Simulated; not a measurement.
# LiBH4 (Ama2): band gap by G0W0 on HSE06, part 2 of 2

Aim: the quasiparticle gap of LiBH4 (Ama2), starting from HSE06.

HSE06, then G0W0 on it, plane waves, PAW. Known limits of the many-body steps: finite bands, screening cutoff and k mesh; no spin-orbit coupling in G0W0.

So far. Step 2 (The starting point: HSE06): Over mesh and listed points the gap is 6.597 eV, from k = (0.000, 0.000, 0.333) to k = (0.000, 0.500, -0.500). The least direct gap found is 7.471 eV, at k = (0.000, 0.500, -0.500). On the 2×4×4 mesh alone the same run gives 6.607 eV, so that mesh misses an edge of HSE06: 6.607 − 6.597 = +0.010 eV.

In doubt: masses and optical values from hybrid runs of this build are listed as unsure (step 3), which bears on the screening that GW takes from such a start.

**3. One-shot GW**

G0W0 replaces the xc potential by a self-energy built once from the orbitals of the start. Levels are corrected in the window of bands that the input names, at points of the mesh.

This step: G0W0 on HSE06, plane waves, PAW.

Input file input.yaml:

```yaml
crystal:
  lattice:
    - [6.395167, 0.0, 0.0]
    - [0.0, 2.815843, 2.789496]
    - [0.0, -2.815843, 2.789496]
  atoms:
    - { symbol: Li, position: [0.5, 0.005481, 0.005481] }
    - { symbol: Li, position: [0.0, 0.005481, 0.005481] }
    - { symbol: B, position: [0.75, 0.514749, 0.981264] }
    - { symbol: B, position: [0.25, 0.981264, 0.514749] }
    - { symbol: H, position: [0.594836, 0.52733, 0.163225] }
    - { symbol: H, position: [0.405164, 0.163225, 0.52733] }
    - { symbol: H, position: [0.905164, 0.52733, 0.163225] }
    - { symbol: H, position: [0.094836, 0.163225, 0.52733] }
    - { symbol: H, position: [0.75, 0.738911, 0.773245] }
    - { symbol: H, position: [0.25, 0.773245, 0.738911] }
    - { symbol: H, position: [0.75, 0.256414, 0.810946] }
    - { symbol: H, position: [0.25, 0.810946, 0.256414] }
kpoints:
  mp_grid: { grid: [2, 4, 4] }
hamiltonian:
  xc: hse06
scf:
  occupations: { method: fixed }
gw:
  n_empty_bands: 419
  ecut_chi: 150.0
  qp_bands: [v4, c4]
  qp_kpoints: band_edges
  screening: { model: contour_deformation }
```

Started as:

```
$ dft run input.yaml --threads 3 --pin off --max-ram 64512MiB --backend cuda --events-out ev --progress --plain --runs-dir out --devices 1 --max-vram 24GiB  # rebuilt from the run's record
```

Numbers of over 12 decimals in the logs are rounded to 6 here.

The log of the run:

```text
GPUs: using 1 of 1 available (devices: 1).
[...]
GPU FFT provider: cuFFT
GPU libraries: cuBLAS 13.8.2, cuFFT 12.4.0, cuSOLVER 12.3.4
Crystal: 12 atoms, lattice volume = 100.465 Å³
Basis set: ecut = 420 eV, 1981 PW (Γ)
Bands: 22, of which v1, the nominal top of the filled ones, is band 10 counted from 1 (9 counted from 0)
Symmetry: 4 space group operations
[...]
k-points: 14 of 32 (time reversal used)
[...]
GPU buffer pool allocated for 32805 grid points (all kernels)
[...]
SCF iter   1: F=—  HF=-851.969675 eV  |F-HF|=—  |Δ(HF+E_count)|=         —  Δρ=1.04e-3  dr2=6.98e-4  ethr=1.77e-3  ⟨swp⟩=2.1  Hψ=2431  notcnv=0
[...]
SCF iter   2: F=-851.970536 eV  HF=-851.970298 eV  |F-HF|=2.38e-4  |Δ(HF+E_count)|=   6.23e-4  Δρ=4.84e-4  dr2=1.38e-4  ethr=3.49e-6  ⟨swp⟩=3.4  Hψ=861  notcnv=0
SCF 1 stopped early in 2 iterations: F = -851.970536 eV  dr2 = 1.38e-4
[...]
GPU FFT provider: cuFFT
GPU libraries: cuBLAS 13.8.2, cuFFT 12.4.0, cuSOLVER 12.3.4
[...]
GPU buffer pool allocated for 32805 grid points (all kernels)
[...]
Frozen-core exchange: fock
SCF iter   1: F=—  HF=-852.732963 eV  |F-HF|=—  |Δ(HF+E_count)|=         —  Δρ=2.48e-3  dr2=4.01e-3  ethr=6.92e-6  ⟨swp⟩=7.6  Hψ=1590  notcnv=0
[...]
SCF iter   5: F=-852.734548 eV  HF=-852.734549 eV  |F-HF|=5.85e-7  |Δ(HF+E_count)|=   2.00e-5  Δρ=3.98e-5  dr2=1.45e-6  ethr=1.17e-8  ⟨swp⟩=4.6  Hψ=1027  notcnv=0  defer=4
SCF 2 stopped early in 5 iterations: F = -852.734548 eV  dr2 = 1.45e-6
[...]
hybrid outer 1: dexx = +3.239e-3 eV, tail = 8.02e-6 eV
GPU FFT provider: cuFFT
GPU libraries: cuBLAS 13.8.2, cuFFT 12.4.0, cuSOLVER 12.3.4
GPU buffer pool allocated for 32805 grid points (all kernels)
[...]
Frozen-core exchange: fock
SCF iter   1: F=—  HF=-852.734629 eV  |F-HF|=—  |Δ(HF+E_count)|=         —  Δρ=1.82e-5  dr2=4.13e-7  ethr=2.00e-7  ⟨swp⟩=2.9  Hψ=708  notcnv=0
[...]
SCF iter   2: F=-852.734629 eV  HF=-852.734629 eV  |F-HF|=1.62e-9  |Δ(HF+E_count)|=   2.26e-8  Δρ=7.47e-6  dr2=3.46e-8  ethr=1.49e-10  ⟨swp⟩=2.0  Hψ=1713  notcnv=0
SCF 3 converged in 2 iterations: F = -852.734629 eV  dr2 = 3.46e-8
[...]
NSCF: frozen V_eff on 14 k-points
Exchange-term sweep: 0 of 14 (spin, k) points
Exchange-term sweep: 1 of 14 (spin, k) points
Exchange-term sweep: 2 of 14 (spin, k) points
Exchange-term sweep: 3 of 14 (spin, k) points
Exchange-term sweep: 4 of 14 (spin, k) points
Exchange-term sweep: 5 of 14 (spin, k) points
Exchange-term sweep: 6 of 14 (spin, k) points
Exchange-term sweep: 7 of 14 (spin, k) points
Exchange-term sweep: 8 of 14 (spin, k) points
Exchange-term sweep: 9 of 14 (spin, k) points
Exchange-term sweep: 10 of 14 (spin, k) points
Exchange-term sweep: 11 of 14 (spin, k) points
Exchange-term sweep: 12 of 14 (spin, k) points
Exchange-term sweep: 13 of 14 (spin, k) points
Exchange-term sweep: 14 of 14 (spin, k) points
G₀W₀ screening: q 1/14
[... further progress lines ...]
[...]
Free energy (F): -852.734629 eV
Frozen-core exchange: fock
[...]
Internal energy: -852.734629 eV  (E = F + TS)
E sigma→0 (E₀):  -852.734629 eV
Fermi energy:    -2.994424 eV
[...]
--- Band table (eV; the first three rows and the last of 14) ---
  k-point 0: bands = [... 6 lower, -3.8836, -3.2486, -3.1615, -3.0779, 4.5693, 5.6468, 6.9193, 7.1793, ... 6 higher]
  k-point 1: bands = [... 6 lower, -4.1886, -3.5274, -3.5071, -2.9944, 5.1986, 6.3935, 6.8516, 7.5670, ... 6 higher]
  k-point 2: bands = [... 6 lower, -4.6743, -3.9929, -3.3113, -3.0021, 6.0099, 6.6686, 6.7924, 6.9906, ... 6 higher]
  k-point 13: bands = [... 6 lower, -4.5847, -4.5847, -3.9840, -3.9840, 4.4407, 4.4407, 7.1217, 7.1217, ... 6 higher]
  guard bands above this table: 2 of the run's 22 bands. The solve was not asked for them (output.publish_guard_bands: true or output.eigenvalues: true publishes all)
--- G₀W₀: contour deformation, 6 samples at zero and on the imaginary axis and 2 off it, 32 q-points, 419 empty bands' worth ---
  eigenvalues of the whole cell's RPA ε∞ on this k-mesh (on a slab, of 1 + 4πα/V) = 2.1925, 2.1975, 2.1978; static W/v taken at q = 0 is 0.455341
  bands read: the sum over 429 bands ends inside a degenerate multiplet in 4 slots, whose members it reads at an even weight; the widest, k=7: bands 429 to 430 (counted from 1) at 1/2 each
  gw.qp_kpoints: band_edges: 11 of 14 stored k-points solved, in 1 pass; an edge of the gap read off the rows below is read off those points alone
    valence top: of the k-points left out ik 4 came nearest to being solved in a further pass, in band 10 (counted from 1, as in the quasiparticle table): it holds the edge there only if its correction is more favourable than any solved in that band by at least 0.548 eV; those differ by 0.068 eV
    conduction bottom: of the k-points left out ik 4 came nearest to being solved in a further pass, in band 11 (counted from 1, as in the quasiparticle table): it holds the edge there only if its correction is more favourable than any solved in that band by at least 0.828 eV; those differ by 0.144 eV
    ik  band        ε_KS         Σx   Σc(E_QP)       V_xc       Z   E_QP_lin       E_QP  E_QP is
     0     7     -3.8836   -17.0453     1.9897   -13.5348  0.8236    -5.4244    -5.4044  root
     0     8     -3.2486   -17.2109     1.8006   -13.9029  0.8282    -4.7738    -4.7561  root
     0     9     -3.1615   -17.1823     1.7780   -13.9230  0.8288    -4.6596    -4.6428  root
     0    10     -3.0779   -17.1320     1.7605   -13.8962  0.8291    -4.5697    -4.5531  root
     0    11      4.5693    -3.6573    -3.0896    -7.4195  0.8683     5.2445     5.2418  root
     0    12      5.6468    -4.6588    -3.3338    -8.6578  0.8590     6.3149     6.3120  root
     0    13      6.9193    -3.7573    -3.3103    -7.8707  0.8645     7.7267     7.7225  root
     0    14      7.1793    -3.4293    -3.3946    -7.7333  0.8636     8.0941     8.0886  root
     1     7     -4.1886   -17.0195     2.0333   -13.4612  0.8223    -5.7342    -5.7136  root
     1     8     -3.5274   -17.0177     1.8422   -13.6536  0.8275    -5.0680    -5.0493  root
     1     9     -3.5071   -16.9823     1.8516   -13.6346  0.8270    -5.0212    -5.0032  root
     1    10     -2.9944   -17.2541     1.7576   -14.0284  0.8288    -4.4789    -4.4625  root
     1    11      5.1986    -3.6606    -3.1261    -7.4418  0.8669     5.8564     5.8537  root
     1    12      6.3935    -4.4349    -3.3863    -8.5104  0.8568     7.0859     7.0827  root
     1    13      6.8516    -3.6239    -3.3115    -7.7467  0.8635     7.6673     7.6629  root
     1    14      7.5670    -3.9615    -3.4100    -8.1633  0.8574     8.3634     8.3588  root
     2     7     -4.6743   -16.5351     2.0905   -12.8576  0.8220    -6.2848    -6.2612  root
     2     8     -3.9929   -16.7370     1.9075   -13.2842  0.8262    -5.5583    -5.5381  root
     2     9     -3.3113   -17.2165     1.8521   -13.8727  0.8268    -4.8206    -4.8029  root
     2    10     -3.0021   -17.2155     1.7496   -14.0021  0.8289    -4.4821    -4.4658  root
     2    11      6.0099    -3.5099    -3.1734    -7.3379  0.8652     6.6673     6.6645  root
     2    12      6.6686    -4.1022    -3.2751    -8.1369  0.8611     7.4319     7.4281  root
     2    13      6.7924    -3.6471    -3.2895    -7.6581  0.8597     7.5177     7.5140  root
     2    14      6.9906    -4.2019    -3.4746    -8.5210  0.8564     7.8400     7.8350  root
     3     7     -4.7413   -16.8711     2.1404   -13.1786  0.8197    -6.3161    -6.2934  root
     3     8     -4.0182   -16.8960     1.9592   -13.4220  0.8243    -5.5528    -5.5331  root
     3     9     -3.7293   -16.8972     1.8790   -13.4859  0.8267    -5.2810    -5.2616  root
     3    10     -3.3481   -16.9561     1.8043   -13.6734  0.8277    -4.8438    -4.8266  root
     3    11      5.3901    -3.6227    -3.1405    -7.4050  0.8651     6.0346     6.0319  root
     3    12      5.5674    -3.5485    -3.1106    -7.2823  0.8653     6.1931     6.1907  root
     3    13      6.4903    -3.6393    -3.2153    -7.6066  0.8656     7.2458     7.2422  root
     3    14      7.9625    -3.3184    -3.5116    -7.6913  0.8584     8.8292     8.8237  root
     6     7     -4.9842   -16.4796     2.2001   -12.6997  0.8182    -6.5888    -6.5640  root
     6     8     -4.2495   -16.7690     2.0085   -13.1932  0.8240    -5.8385    -5.8167  root
     6     9     -4.1604   -16.6809     1.9581   -13.1689  0.8249    -5.7353    -5.7142  root
     6    10     -3.8585   -16.9431     1.9698   -13.4517  0.8243    -5.3999    -5.3801  root
     6    11      3.6121    -3.1971    -2.9051    -6.6950  0.8734     4.2069     4.2049  root
     6    12      3.8909    -3.2003    -2.9652    -6.7878  0.8721     4.5154     4.5132  root
     6    13      5.2768    -3.3474    -3.0506    -7.0906  0.8708     5.9722     5.9694  root
     6    14      7.4103    -3.8214    -3.3538    -8.0045  0.8648     8.2444     8.2396  root
[...]
11    11      5.2373    -3.3890    -3.0840    -7.1260  0.8673     5.8930     5.8904  root
    11    12      5.3712    -3.3327    -3.0856    -7.0435  0.8667     5.9990     5.9965  root
    11    13      5.8370    -3.6997    -3.2262    -7.6719  0.8653     6.5864     6.5830  root
    11    14      6.8218    -3.3805    -3.3069    -7.4499  0.8648     7.5882     7.5842  root
    13     7     -4.5847   -16.6517     2.1197   -12.9676  0.8206    -6.1719    -6.1490  root
    13     8     -4.5847   -16.6517     2.1197   -12.9676  0.8206    -6.1719    -6.1490  root
    13     9     -3.9840   -16.6430     1.8994   -13.2121  0.8262    -5.5353    -5.5155  root
    13    10     -3.9840   -16.6430     1.8994   -13.2121  0.8262    -5.5353    -5.5155  root
    13    11      4.4407    -3.5300    -2.9757    -7.1177  0.8692     5.0549     5.0528  root
    13    12      4.4407    -3.5300    -2.9757    -7.1177  0.8692     5.0549     5.0528  root
    13    13      7.1217    -3.4546    -3.2913    -7.4535  0.8625     7.8326     7.8292  root
    13    14      7.1217    -3.4546    -3.2913    -7.4535  0.8625     7.8326     7.8292  root
```

Run time: 43 s. Hardware: 1 × NVIDIA H100 80GB HBM3 (shared by 3 runs) with 3 threads of AMD EPYC 7R13 (Zen 3), shared host; peak memory 1.9 GiB; 51 s of CPU time.

This step gave:

| Item | Value |
| --- | --- |
| bands summed | 429 |
| RPA ε∞ on this mesh (eigenvalues) | 2.192, 2.198, 2.198 |
| plane waves in the screening matrix | 409 |
| q-points in the mesh | 32 |
| G0W0 gap over the corrected points | 8.667 eV |
| k of the valence top | 0, 0, 0.25 |
| k of the conduction bottom | 0, -0.5, -0.5 |
| starting gap on the mesh | 6.607 eV |
| Z at the valence top | 0.8288 |
| Z at the conduction bottom | 0.8734 |
| least direct G0W0 gap over the corrected points | 9.585 eV |

Over 11 of 14 irreducible mesh points the G0W0 gap is 8.667 eV, from k = (0.000, 0.000, 0.250) to k = (0.000, -0.500, -0.500). The HSE06 gap of this run on the mesh is 6.607 eV. The two states that bound the G0W0 gap lie that far apart at the start, so the correction of the gap is 8.667 − 6.607 = +2.060 eV.

Labels follow the order of the start: v1 is the top filled band, c1 the lowest empty one; levels that stay degenerate share a row, the window can cut a multiplet, doubted levels are not marked in this list, bands outside the window were not corrected, and the list may be a part of the corrected levels. The levels before and after the correction (eV, zero at the valence-band top of each column):

```csv
,conduction bottom,valence top
HSE06,6.61,0.00
G0W0,8.67,0.00
```

```csv
,level,occupation,energy (eV)
HSE06,(0 0 0.25) v3,2,-0.533
HSE06,(0 0 0.25) v2,2,-0.513
HSE06,(0 0 0.25) v1,2,0.000
HSE06,(0 0 0.25) c1,0,8.193
HSE06,(0 0 0.25) c2,0,9.388
HSE06,(0 0 0.25) c3,0,9.846
HSE06,(0 -0.5 -0.5) v3,2,-1.255
HSE06,(0 -0.5 -0.5) v2,2,-1.166
HSE06,(0 -0.5 -0.5) v1,2,-0.864
HSE06,(0 -0.5 -0.5) c1,0,6.607
HSE06,(0 -0.5 -0.5) c2,0,6.885
HSE06,(0 -0.5 -0.5) c3,0,8.271
G0W0,(0 0 0.25) v3,2,-0.587
G0W0,(0 0 0.25) v2,2,-0.541
G0W0,(0 0 0.25) v1,2,0.000
G0W0,(0 0 0.25) c1,0,10.316
G0W0,(0 0 0.25) c2,0,11.545
G0W0,(0 0 0.25) c3,0,12.126
G0W0,(0 -0.5 -0.5) v3,2,-1.354
G0W0,(0 -0.5 -0.5) v2,2,-1.252
G0W0,(0 -0.5 -0.5) v1,2,-0.918
G0W0,(0 -0.5 -0.5) c1,0,8.667
G0W0,(0 -0.5 -0.5) c2,0,8.976
G0W0,(0 -0.5 -0.5) c3,0,10.432
```

The parts of the quasiparticle energy for the two states that bound the G0W0 gap, in eV on the run's own scale (QP = start + Σx + Σc − Vxc, with Σc at the quasiparticle energy):

```csv
edge,k,band,start,Σx,Σc,Vxc,Z,QP
valence top,"(0.000, 0.000, 0.250)",10,−2.994,−17.254,1.758,−14.028,0.829,−4.463
conduction bottom,"(0.000, -0.500, -0.500)",11,3.612,−3.197,−2.905,−6.695,0.873,4.205
```

For a hybrid start, Vxc holds its share of exact exchange.

**4. Side by side**

Each gap is the least one over the points named; times are wall times on shared hosts, not benchmarks. A G0W0 time includes the run's own self-consistent start. Runs with listed points see these and the mesh alone, so an edge that moves elsewhere is missed. Symmetry makes (0.000, 0.500, -0.500) and (0.000, -0.500, -0.500) one point.

```csv
level,mesh,"files, cutoff","bands summed, screening",points,gap (eV),valence top,conduction bottom,least direct gap (eV),time
HSE06,2×4×4,"soft_2 PAW, 420 eV",-,mesh and listed points,6.597,"(0.000, 0.000, 0.333)","(0.000, 0.500, -0.500)",7.471,12 s
G0W0@HSE06,2×4×4,"soft_2 PAW, 420 eV","429, 150 eV",11 of 14 irreducible mesh points,8.667,"(0.000, 0.000, 0.250)","(0.000, -0.500, -0.500)",9.585,43 s
```

**5. What came out**

```json
{
  "HSE06 gap over mesh and listed points": "6.597 eV, from k = (0.000, 0.000, 0.333) to k = (0.000, 0.500, -0.500)",
  "G0W0@HSE06 gap over 11 of 14 irreducible mesh points": "8.667 eV, from k = (0.000, 0.000, 0.250) to k = (0.000, -0.500, -0.500)",
  "GW settings": "2×4×4 mesh, 419 empty bands, screening to 150 eV",
  "known limits": "finite bands, screening cutoff and k mesh; no spin-orbit coupling in G0W0"
}
```

**Reading.** Over 11 of 14 irreducible mesh points the G0W0 gap is 8.667 eV, from k = (0.000, 0.000, 0.250) to k = (0.000, -0.500, -0.500). The HSE06 gap of this run on the mesh is 6.607 eV. The two states that bound the G0W0 gap lie that far apart at the start, so the correction of the gap is 8.667 − 6.607 = +2.060 eV. The valence state moves by −4.463 − (−2.994) = −1.469 eV and the conduction state by 4.205 − 3.612 = +0.593 eV, on the run's own scale; how far single levels stand from their limit in bands is not shown. Over mesh and listed points, HSE06 puts the valence top at k = (0.000, 0.000, 0.333), where no G0W0 correction was computed. The G0W0 gap over the whole zone is therefore not known from this run; at its settings it can only be equal to or under the 8.667 eV found, and no correction is carried over from another point. For the start itself the gap is 6.597 eV over mesh and listed points and 6.607 eV on the mesh of the G0W0 run. No second run with other bands and screening cutoff is shown, so the distance to the basis limit is not known. On another start, G0W0@PBE runs of this series (2×4×4 mesh, soft_2 PAW; not shown as steps) give 7.652 eV with 78 bands and 45 eV, 7.911 eV with 204 bands and 90 eV and 8.097 eV with 429 bands and 150 eV. G0W0 on other starts in this series, not shown as steps and not all at these settings: 8.097 eV on PBE (2×4×4, soft_2 PAW, 429 bands, 150 eV) and 8.883 eV on PBE0 (2×4×4, soft_2 PAW, 429 bands, 150 eV). The G0W0 runs are scalar-relativistic. No pair of G0W0 runs that differ in the mesh alone is shown (2×4×4 is a supercell whose nearest images lie 13 Å apart), so the error from the mesh is not known here. G0W0 is shown with one set of atomic data (soft_2 PAW), so the error from the files is not known here.

[Paths, hosts, dates, memory and timing lines, banners, echoed tables and standing remarks are left out of the program output.]

[Logs are printed without paths, hosts, clocks, repeated set-up lines and the standing remarks that a program may print on its own settings, such as how far it seeks lower states.]

[Runs of the session that timed out or met a known fault of the program may be left out.]

[Cells called generated may have been cut or substituted from an entry of the Crystallography Open Database or the Materials Project.]

[Hosts, paths, dates, database ids (printed as entryN), source tags and the programs' standing remarks are cut or masked in the printed files.]

[Where an RPA ε∞ is given, it is that of the G0W0 mesh and is not shown converged in it. Names of k-points follow the symmetry that the program found, which can be lower than the space group named. Band edges on a path are those of the sampled points; other points can move an edge, and change direct to indirect where valleys lie close.]

[Hybrid gaps are those of their k-mesh and are not shown converged in it.]
